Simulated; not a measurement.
# Simulated XPS, UPS and emission spectra of Sn, part 3 of 3

What would valence photoemission of Sn look like, and what sets its shape?

DFT, r2SCAN, plane-wave PAW, default files, scalar-relativistic (the session's first sound run).

So far. Step 4 (With RPBE): Of the bands kept, 4 cross the Fermi level on this path. Step 5 (With LDA): Of the bands kept, 4 cross the Fermi level on this path.

The database entry behind the starting cell differs from later determinations by our own check (about 0.15 % long, nanocrystals), so it need not match the best structure at ambient conditions.

## 6. Other settings: scf.algorithm = "density_mixing"

This step: DFT, r2SCAN, plane-wave PAW, default files, scalar-relativistic; changed: scf.algorithm = "density_mixing".

Some settings are changed to see whether the read-outs move.

input.yaml reads:

```yaml
crystal:
  lattice:
    - [-2.919644075, 2.919644075, 1.5938]
    - [2.919644075, -2.919644075, 1.5938]
    - [2.919644075, 2.919644075, -1.5938]
  atoms:
    - { symbol: Sn, position: [0.75, 0.25, 0.5] }
    - { symbol: Sn, position: [0.0, 0.0, 0.0] }
kpoints:
  mp_grid: { grid: [14, 14, 14] }
scf:
  occupations: { method: fermi_dirac, width: 0.05 }
  n_extra_bands: 8
  algorithm: density_mixing
hamiltonian:
  xc: r2scan
  pseudopotentials: { kind: paw }
output:
  forces: true
  stress: true
  dos:
    projected: true
    de: 0.05
    e_range: [-28, 12]
    nscf_kmesh: { grid: [24, 24, 24] }
```

Started as:

```bash
dft run input.yaml --threads 2 --pin off --max-ram 4096MiB --backend cpu --events-out ev --progress --plain --runs-dir out
```

Numbers of over 12 decimals in the logs are rounded to 6 here.

The log of the run:

```text
[...]
Crystal: 2 atoms, lattice volume = 54.344 Å³
Basis set: ecut = 500 eV, 1365 PW (Γ), exchange–correlation on 144×144×144 points (64 copies of the dense FFT grid, shifted against one another)
Bands: 22, of which v1, the nominal top of the filled ones, is band 14 counted from 1 (13 counted from 0)
Symmetry: 16 space group operations
[...]
k-points: 244 of 2744
[...]
SCF iter   1: F=—  HF=-12077.007284 eV  |F-HF|=—  |Δ(HF+E_count)|=         —  Δρ=5.55e-3  dr2=7.10e-3  dr2_τ=1.71e-3  ethr=1.77e-3  ⟨swp⟩=6.3  Hψ=28072  notcnv=0  defer=63
[...]
SCF iter   6: F=-12077.028789 eV  HF=-12077.028789 eV  |F-HF|=4.51e-8  |Δ(HF+E_count)|=   1.12e-6  Δρ=1.19e-5  dr2=6.01e-8  dr2_τ=2.13e-9  ethr=3.57e-10  ⟨swp⟩=8.1  Hψ=31953  notcnv=0
SCF 1 converged in 6 iterations: F = -12077.028789 eV  dr2 = 6.01e-8
[...]
SCF converged after 6 iterations
Free energy (F): -12077.028789 eV
[...]
Internal energy: -12077.020633 eV  (E = F + TS)
E sigma→0 (E₀):  -12077.024711 eV
Entropy (-TS):   -0.008156 eV (-4.078 meV/atom)
Fermi energy:    10.643603 eV
[...]
--- Stress (GPa, compression-positive) ---
        0.786846       0.000000       0.000000
        0.000000       0.786846      -0.000000
        0.000000      -0.000000       0.945100
  P = ⅓ Tr σ = 0.8396 GPa (8.396 kbar)
--- Band table (eV; the first three rows and the last of 244) ---
  k-point 0: bands = [... 10 lower, -1.0006, 7.0257, 8.5077, 8.5077, 14.0169, 17.2246, 17.2246, 17.8507, ... 4 higher]
  k-point 1: bands = [... 10 lower, -0.9522, 6.5244, 8.5655, 8.9243, 14.2336, 16.6844, 16.9620, 17.8716, ... 4 higher]
  k-point 2: bands = [... 10 lower, -0.8068, 5.6227, 8.7384, 9.5851, 14.8701, 15.7609, 16.3205, 17.7012, ... 4 higher]
  k-point 243: bands = [... 10 lower, 2.7928, 2.7928, 5.6266, 5.6266, 15.9613, 15.9613, 20.6252, 20.6252, ... 4 higher]
```

Elapsed: 17 s, on 2 threads of AMD EPYC 9R45, shared host; peak memory 1.1 GiB.

This step gave:

| Property | Result |
| --- | --- |
| free energy | -12077.0288 eV |
| energy at zero smearing | -12077.0247 eV |
| smearing term TS | 0.008156 eV |
| Fermi energy | 10.64 eV |
| pressure | 0.8396 GPa |
| share of occupied states in no projected shell | 0.0022 of the occupied states in the window |
| DOS at the Fermi level | 0.8614 states/eV/cell |

The DOS has structure finer than the step of the table below, so its rows give means over 2 eV, whole bins alone (the curve runs from -23.9 to 8.03 eV). Peaks (eV: height): total -22.1: 65.1; Sn 5p -5.6: 0.347, -1.5: 1.22, 4.3: 1.22; Sn 5s -7.2: 0.747, -5.6: 0.461, 1.1: 0.193; Sn 4d -22.1: 65.0.

DOS against E, zero at the Fermi level; means over each step; values in states/eV/cell:

```csv
E (eV),total,Sn 5p,Sn 5s,Sn 4d
-22,10.0,0.0133,0.00433,9.98
-20,0,0,0,0
-18,0,0,0,0
-16,0,0,0,0
-14,0,0,0,0
-12,0.0570,0.0102,0.0467,0
-10,0.424,0.150,0.272,4.7e-4
-8,0.776,0.244,0.527,0.00255
-6,0.553,0.194,0.355,0.00160
-4,0.649,0.483,0.159,0.00155
-2,1.08,0.944,0.119,0.00314
0,0.902,0.742,0.137,0.00293
2,0.958,0.730,0.170,0.00230
4,1.33,0.968,0.113,0.00192
6,1.24,0.861,0.0495,8.4e-4
```

Maxima picked by a test of local sharpness, so broad peaks and shoulders can be missing; peaks within 0.45 eV of a curve's cut are left out. Valence peaks, by row:

```csv
photon energy (eV),binding energy (eV),height (% of the maximum within 13 eV),main shell,its share (%)
21.2,7.45,22.78,Sn 5p,99.99
21.2,5.5,21.89,Sn 5p,99.99
21.2,1.45,100,Sn 5p,100
40.8,22.15,8109,Sn 4d,99.98
40.8,7.3,66.71,Sn 5s,56.13
40.8,5.6,47.44,Sn 5s,45.27
40.8,1.45,100,Sn 5p,86.8
900,22.15,10606,Sn 4d,99.98
900,7.25,100,Sn 5s,71.44
900,5.65,65.64,Sn 5s,62.49
900,1.45,92.75,Sn 5p,76.85
1487,22.15,7646,Sn 4d,99.97
1487,7.25,100,Sn 5s,74.44
1487,5.6,65.22,Sn 5s,65.25
1487,1.45,93.26,Sn 5p,78.77
5415,22.15,1607,Sn 4d,99.88
5415,7.25,100,Sn 5s,86.08
5415,5.65,62.26,Sn 5s,79.39
5415,1.45,70.87,Sn 5p,75.4
```

Spectra as before, but with a recipe of its own (widths, and in some runs the light), which changes peak heights and what is resolved: Gaussian 0.3 eV, Lorentzian 0.2 eV plus 0.03 times the binding energy, linear light, analyser at 0°, Fermi edge at 300 K; some photon energies differ too.

The free energy moves by 0.0 meV an atom against the base run, the DOS at the Fermi level from 0.86 to 0.86 states/eV.

## 7. Another try

In this try the input is made faulty on purpose, to show what that does.

This step: DFT, r2SCAN, plane-wave PAW, default files, scalar-relativistic; changed: basis.ENCUT = 60, scf.max_iter = 80.

Edit input.yaml of step 6 so:

```diff
@@ -13,3 +13,3 @@
   n_extra_bands: 8
-  algorithm: density_mixing
+  max_iter: 80
 hamiltonian:
@@ -25 +25,3 @@
     nscf_kmesh: { grid: [24, 24, 24] }
+basis:
+  ENCUT: 60
```

The log of the run:

```text
Error: YAML parse error: error: line 27 column 3: unknown field `ENCUT`, expected one of ecutwfc, ecutrho_ratio, smooth_cutoff_half_width, xc_grid, low_memory, fft_grid_basis, precision, gaussian, splines
  --> <input>:27:3
   |
25 |     nscf_kmesh: { grid: [24, 24, 24] }
26 | basis:
27 |   ENCUT: 60
   |   ^ unknown field `ENCUT`, expected one of ecutwfc, ecutrho_ratio, smooth_cutoff_half_width, xc_grid, low_memory, fft_grid_basis, precision, gaussian, splines
```

Run time: 0.02 s. Hardware: 2 threads; peak memory 0.03 GiB.

The program refused the input before any cycle.

The program's message: “Error: YAML parse error: error: line 27 column 3: unknown field `ENCUT`, expected one of ecutwfc, ecutrho_ratio, smooth_cutoff_half_width, xc_grid, low_memory, fft_grid_basis, precision, gaussian, spl …”

The change that led to it: basis.ENCUT = 60.

## 8. What came out

```
least gap on the mesh and the path                           : under 0.05 eV or none
strongest listed peak within 13 eV of the zero, at 1486.7 eV : 1.4 eV binding, mostly Sn 5p
strongest listed peak within 13 eV of the zero, at 21.2 eV   : 1.4 eV binding, mostly Sn 5p
r²SCAN (19 s on 2 threads)                                   : no clear gap, highest Al Kα peak within 13 eV at 1.4 eV (Sn 5p)
spin–orbit (2.9 min on 2 threads)                            : no clear gap, highest Al Kα peak within 13 eV at 7.3 eV (Sn 5s)
RPBE (9.3 s on 2 threads)                                    : no clear gap, highest Al Kα peak within 13 eV at 7.0 eV (Sn 5s)
LDA (9.7 s on 2 threads)                                     : no clear gap, highest Al Kα peak within 13 eV at 7.0 eV (Sn 5s)
other settings (17 s on 2 threads)                           : no clear gap, highest Al Kα peak within 13 eV at 7.2 eV (Sn 5s)
```

**Reading.** Sn is without a gap at the base level, and its valence spectrum changes with photon energy as the shells' cross sections do. At 21.2 eV the valence spectrum has its highest listed peak within 10.8 eV at 1.4 eV (Sn 5p). At 1486.7 eV the valence spectrum has its highest listed peaks within 13 eV at 1.4 eV (Sn 5p), 5.7 eV (Sn 5s) and 7.3 eV (Sn 5s), and the deeper Sn 4d line at 22.1 eV is higher still (without the spin–orbit splitting that a measurement shows). The shell named is the one with most of the intensity, cross sections included, not always the one with most states there. In the main run, from 1486.7 eV towards hard X-rays the Sn 5s share grows by 14 points, as its cross section falls more slowly with photon energy than those of the shells it gains on. At 21.2 eV the area is led by Sn 5p (99 %), at 8047.8 eV by Sn 4d (74 %), a shell that the model's window at 21.2 eV leaves out. Kohn–Sham levels aren't quasiparticle energies, so peak positions are approximate. Semilocal functionals underbind filled localised shells, so the Sn 4d peak should lie deeper in a measurement, and spin–orbit coupling splits d and f lines of heavy atoms. Each run has its own recipe for the spectra (widths, photon energies, in some runs the light), so peak heights and places can differ between runs for that reason too.

[Logs are printed without paths, hosts, clocks, repeated set-up lines and the standing remarks that a program may print on its own settings, such as how far it seeks lower states.]

[Hosts, paths, dates, database ids (printed as entryN), source tags and the programs' standing remarks are cut or masked in the printed files.]

[Maps of the electrostatic potential energy from the program leave out the sawtooth potential of an applied field or a dipole correction, so their vacuum need not be flat; work functions include it.]

[Peak lists hold at most the 14 tallest peaks of each spectrum; further lines can be left out.]
